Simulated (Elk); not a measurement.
# Which kernel shows the exciton? All-electron spectra of AgCl (Fm-3m), part 2 of 2

Wanted: ε₂ and ε(0) of AgCl (Fm-3m) at five levels, with cost.

Elk 11.2.3 (patched build); PBE with a scissors shift, linear response and BSE, all-electron APW+lo. Known limits of the many-body steps: not at the basis limit; coarse k mesh; bindings not settled in the k mesh.

So far. Step 8 (Adiabatic LDA kernel): ε(0) = 4.29, tallest peak 7.43 at 6.62 eV. Step 10 (BSE): ε(0) = 3.22, tallest peak 7.76 at 5.72 eV; lowest state 3.914 eV.

### Step 11. BSE, triplet (no exchange term)

Level of this step: Bethe-Salpeter equation on PBE with a scissors shift, all-electron APW+lo (Elk).

Contents of elk.in:

```
tasks
  185
  186
  187

xctype
  20

rgkmax
  8.5

gmaxvr
  18.0

lmaxapw
  10

lmaxo
  8

nxlo
  2

lorbcnd
  .true.

autolinengy
  .true.

tshift
  .false.

ngridk
  4 4 4

vkloff
  0.05 0.15 0.25

nempty
  10

swidth
  0.00551

scissor
  0.05938

gmaxrf
  2.5

wplot
  274 100 0
  0.0 0.5050

optcomp
  1 1
  2 2
  3 3

nvbse
  3

ncbse
  3

hxbse
  .false.

sppath
  './'

avec
  0.0000000000 5.2883985598 5.2883985598
  5.2883985598 0.0000000000 5.2883985598
  5.2883985598 5.2883985598 -0.0000000000

atoms
  2
  'Ag.in'
  1
  0.0000000000 0.0000000000 0.0000000000
  'Cl.in'
  1
  0.5000000000 0.5000000000 0.5000000000
```

The run is started by

```sh
OMP_NUM_THREADS=4 elk > log
```

Numbers of over 12 decimals in the logs are rounded to 6 here.

The log of the run:

```text
┌─────────────────────────────────┐
│ Elk code version 11.2.3 started │
└─────────────────────────────────┘

Info(readinput): the functional depends on the density's gradient
 muffin-tin radial points multiplied by    2.00000
 (not where nrmtscf is given)

┌────────────────────┐
│ Current task : 185 │
└────────────────────┘

Info(writehmlbse): setting up BSE Hamiltonian matrix
Info(hmldbse): 1 of 64 k-points
Info(hmldbse): 2 of 64 k-points
[... further progress lines ...]

Info(writehmlbse): BSE Hamiltonian matrix written to HMLBSE.OUT

┌────────────────────┐
│ Current task : 186 │
└────────────────────┘
Info(writeevbse): diagonalising the BSE Hamiltonian matrix

Info(writeevbse):
 BSE eigenvectors and eigenvalues written to EVBSE.OUT
 BSE eigenvalues written to EIGVAL_BSE.OUT

┌────────────────────┐
│ Current task : 187 │
└────────────────────┘

Info(dielectric_bse):
 dielectric tensor written to EPSILON_BSE_ij.OUT
 for components
  i = 1, j = 1
  i = 2, j = 2
  i = 3, j = 3

┌──────────────────┐
│ Elk code stopped │
└──────────────────┘
```

The job ended after 27 s (4 threads of Arm Neoverse V2, shared host; peak memory 0.14 GiB; 1.8 min of CPU time).

The lowest triplet lies at 3.860 eV; without spin-orbit coupling triplets are dark, so no spectrum is read.

### Step 12. BSE, no direct term

Edit elk.in of step 11 so:

```diff
@@ -65,3 +65,3 @@
 
-hxbse
+hdbse
   .false.
```

The run is started by

```sh
OMP_NUM_THREADS=4 elk > log
```

The log of the run:

```text
┌─────────────────────────────────┐
│ Elk code version 11.2.3 started │
└─────────────────────────────────┘

Info(readinput): the functional depends on the density's gradient
 muffin-tin radial points multiplied by    2.00000
 (not where nrmtscf is given)

┌────────────────────┐
│ Current task : 185 │
└────────────────────┘

Info(writehmlbse): setting up BSE Hamiltonian matrix
Info(hmlxbse): 1 of 64 k-points
Info(hmlxbse): 2 of 64 k-points
[... further progress lines ...]

Info(writehmlbse): BSE Hamiltonian matrix written to HMLBSE.OUT

┌────────────────────┐
│ Current task : 186 │
└────────────────────┘
Info(writeevbse): diagonalising the BSE Hamiltonian matrix

Info(writeevbse):
 BSE eigenvectors and eigenvalues written to EVBSE.OUT
 BSE eigenvalues written to EIGVAL_BSE.OUT

┌────────────────────┐
│ Current task : 187 │
└────────────────────┘

Info(dielectric_bse):
 dielectric tensor written to EPSILON_BSE_ij.OUT
 for components
  i = 1, j = 1
  i = 2, j = 2
  i = 3, j = 3

┌──────────────────┐
│ Elk code stopped │
└──────────────────┘
```

Wall time 11 s (4 threads); peak memory 0.14 GiB; 52 s of CPU time.

ε(0) = 2.85, tallest peak 7.26 at 6.62 eV; lowest state 4.557 eV.

### Step 13. BSE, fewer transitions

Edit elk.in of step 12 so:

```diff
@@ -60,9 +60,6 @@
 nvbse
-  3
+  2
 
 ncbse
-  3
-
-hdbse
-  .false.
+  2
```

The run is started by

```sh
OMP_NUM_THREADS=4 elk > log
```

The log of the run:

```text
┌─────────────────────────────────┐
│ Elk code version 11.2.3 started │
└─────────────────────────────────┘

Info(readinput): the functional depends on the density's gradient
 muffin-tin radial points multiplied by    2.00000
 (not where nrmtscf is given)

┌────────────────────┐
│ Current task : 185 │
└────────────────────┘

Info(writehmlbse): setting up BSE Hamiltonian matrix
Info(hmlxbse): 1 of 64 k-points
Info(hmlxbse): 2 of 64 k-points
[... further progress lines ...]

Info(writehmlbse): BSE Hamiltonian matrix written to HMLBSE.OUT

┌────────────────────┐
│ Current task : 186 │
└────────────────────┘
Info(writeevbse): diagonalising the BSE Hamiltonian matrix

Info(writeevbse):
 BSE eigenvectors and eigenvalues written to EVBSE.OUT
 BSE eigenvalues written to EIGVAL_BSE.OUT

┌────────────────────┐
│ Current task : 187 │
└────────────────────┘

Info(dielectric_bse):
 dielectric tensor written to EPSILON_BSE_ij.OUT
 for components
  i = 1, j = 1
  i = 2, j = 2
  i = 3, j = 3

┌──────────────────┐
│ Elk code stopped │
└──────────────────┘
```

The job ended after 27 s (4 threads; peak memory 0.14 GiB).

ε(0) = 2.80, tallest peak 7.39 at 5.72 eV; lowest state 3.915 eV.

### Step 14. BSE, beyond Tamm-Dancoff

Edit elk.in of step 13 so:

```diff
@@ -60,6 +60,9 @@
 nvbse
-  2
+  3
 
 ncbse
-  2
+  3
+
+bsefull
+  .true.
```

The run is started by

```sh
OMP_NUM_THREADS=4 elk > log
```

The log of the run:

```text
┌─────────────────────────────────┐
│ Elk code version 11.2.3 started │
└─────────────────────────────────┘

Info(readinput): the functional depends on the density's gradient
 muffin-tin radial points multiplied by    2.00000
 (not where nrmtscf is given)

┌────────────────────┐
│ Current task : 185 │
└────────────────────┘

Info(writehmlbse): setting up BSE Hamiltonian matrix
Info(hmlxbse): 1 of 64 k-points
Info(hmlxbse): 2 of 64 k-points
[... further progress lines ...]

Info(writehmlbse): BSE Hamiltonian matrix written to HMLBSE.OUT

┌────────────────────┐
│ Current task : 186 │
└────────────────────┘
Info(writeevbse): diagonalising the BSE Hamiltonian matrix

Info(writeevbse):
 BSE eigenvectors and eigenvalues written to EVBSE.OUT
 BSE eigenvalues written to EIGVAL_BSE.OUT

┌────────────────────┐
│ Current task : 187 │
└────────────────────┘

Info(dielectric_bse):
 dielectric tensor written to EPSILON_BSE_ij.OUT
 for components
  i = 1, j = 1
  i = 2, j = 2
  i = 3, j = 3

┌──────────────────┐
│ Elk code stopped │
└──────────────────┘
```

Elapsed: 61 s, on 4 threads; peak memory 0.17 GiB.

ε(0) = 3.22, tallest peak 7.77 at 5.72 eV; lowest state 3.913 eV.

### Step 15. BSE, more valence bands than there are

Edit elk.in of step 14 so:

```diff
@@ -60,3 +60,3 @@
 nvbse
-  3
+  200
 
@@ -64,5 +64,2 @@
   3
-
-bsefull
-  .true.
```

The run is started by

```sh
OMP_NUM_THREADS=4 elk > log
```

The log of the run:

```text
┌─────────────────────────────────┐
│ Elk code version 11.2.3 started │
└─────────────────────────────────┘

Info(readinput): the functional depends on the density's gradient
 muffin-tin radial points multiplied by    2.00000
 (not where nrmtscf is given)

┌────────────────────┐
│ Current task : 185 │
└────────────────────┘

Error(genidxbse): not enough valence states, reduce nvbse
```

Wall time 0.55 s (4 threads); peak memory 0.1 GiB.

The run stopped with an error after 0.55 s.

The program's words: Error(genidxbse): not enough valence states, reduce nvbse

The fault put into this input: more valence bands than there are.

### Step 16. The spectra together

All on the shifted 4×4×4 mesh, broadened by 0.15 eV. Times are wall times on 4 threads of Arm Neoverse V2, shared host, good to a factor of about two. BSE times leave out the screening step.

```tsv
level	ε(0)	tallest peak (eV)	height	lowest state (eV)	binding (eV)	time
independent particles	4.46	6.62	7.74	-	-	1.8 s
RPA with local fields	4.18	6.62	7.41	-	-	4.7 s
bootstrap kernel	4.85	6.27	9.21	-	-	4.8 s
adiabatic LDA kernel	4.29	6.62	7.43	-	-	6.1 s
BSE	3.22	5.72	7.76	3.914	0.632	36 s
BSE, triplet (no exchange term)	-	-	-	3.860	0.686	27 s
BSE, no direct term	2.85	6.62	7.26	4.557	-0.011	11 s
BSE, fewer transitions	2.80	5.72	7.39	3.915	0.630	27 s
BSE, beyond Tamm-Dancoff	3.22	5.72	7.77	3.913	0.633	61 s
```

### Step 17. Outcome

```json
{
 "PBE gap": "0.92 eV",
 "TB09 gap": "3.02 eV (loop not fully converged; the shift rests on it)",
 "lowest exciton, BSE": "3.91 eV (not settled in the k mesh)",
 "kernel nearest to BSE": "bootstrap kernel"
}
```

In words: Judged by the weight under ε₂ up to 1 eV above the direct gap, bootstrap kernel comes nearest to BSE (93 % of it); the others hold 49 % (RPA with local fields), 48 % (adiabatic LDA kernel) and 48 % (independent particles). BSE puts the lowest exciton at 3.91 eV, 0.63 eV under the least direct gap on this mesh; one mesh cell's Coulomb term is 0.69 eV, so the binding is not shown settled. Local fields lower ε(0) from 4.46 to 4.18. BSE gives 3.22 from its narrow window of bands, against 2.85 without the direct term. No kernel puts its tallest peak under the direct gap; smaller peaks under it are not judged by this test. The variant «triplet (no exchange term)» moves the lowest state by −0.054 eV. The variant «no direct term» moves the lowest state by +0.643 eV. The variant «fewer transitions» moves the lowest state by +0.002 eV. The variant «beyond Tamm-Dancoff» moves the lowest state by under 1 meV. The mesh is coarse, so peak shapes are jagged and only trends between levels carry over. The shifted mesh breaks the symmetry, so axes that should agree can differ.

[Paths, hosts, dates, memory and timing lines, banners, echoed tables and standing remarks are left out of the program output.]

[Logs are printed without paths, hosts, clocks, repeated set-up lines and the standing remarks that a program may print on its own settings, such as how far it seeks lower states.]

[Runs of the session that timed out or met a known fault of the program may be left out.]

[Hosts, paths, dates, database ids (printed as entryN), source tags and the programs' standing remarks are cut or masked in the printed files.]
